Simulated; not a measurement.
# Calculated records

## LiF (Pm-3m): the cell at rest

It takes space group Pm-3m (No. 221, cubic). Conventional cell: a = 2.466 Å, b = 2.466 Å, c = 2.466 Å, α = 90.00°, β = 90.00°, γ = 90.00°. Nearest to Li lie 8 F at 2.14 Å. F has 8 Li at 2.14 Å nearest. Farther neighbours and most contacts between anions are not listed.

```xyz
2
Lattice="2.4658 0.0000 0.0000 0.0000 2.4658 0.0000 0.0000 0.0000 2.4658" Properties=species:S:1:pos:R:3 pbc="T T T"
Li    0.0000    0.0000    0.0000
F     1.2329    1.2329    1.2329
```

| Item | Value |
| --- | --- |
| method | DFT LDA, scalar-relativistic, plane waves, PAW |
| program | unnamed code |
| settings of one run | cutoff 420 eV, 8×8×8 k-mesh, fixed occupations |
| cost | 4 runs, 7.6 s in all on 4 threads of Arm Neoverse N1, shared host (the runs of this entry) |
| space group after relaxation (within 0.01 Å) | Pm-3m |
| lattice constant a | 2.466 Å |
| lattice constant b | 2.466 Å |
| lattice constant c | 2.466 Å |
| volume per atom | 7.50 Å³ |
| gap on the k-mesh | 8.30 eV |

The forces vanish by symmetry and the pressure is -0.001 GPa, within the tolerances set. The cell now holds 7.50 Å³/atom. The relaxation keeps the symmetry of its start, so it says nothing on stability against lower symmetry.

[Logs are printed without paths, hosts, clocks, repeated set-up lines and the standing remarks that a program may print on its own settings, such as how far it seeks lower states.]

[Hosts, paths, dates, database ids (printed as entryN), source tags and the programs' standing remarks are cut or masked in the printed files.]
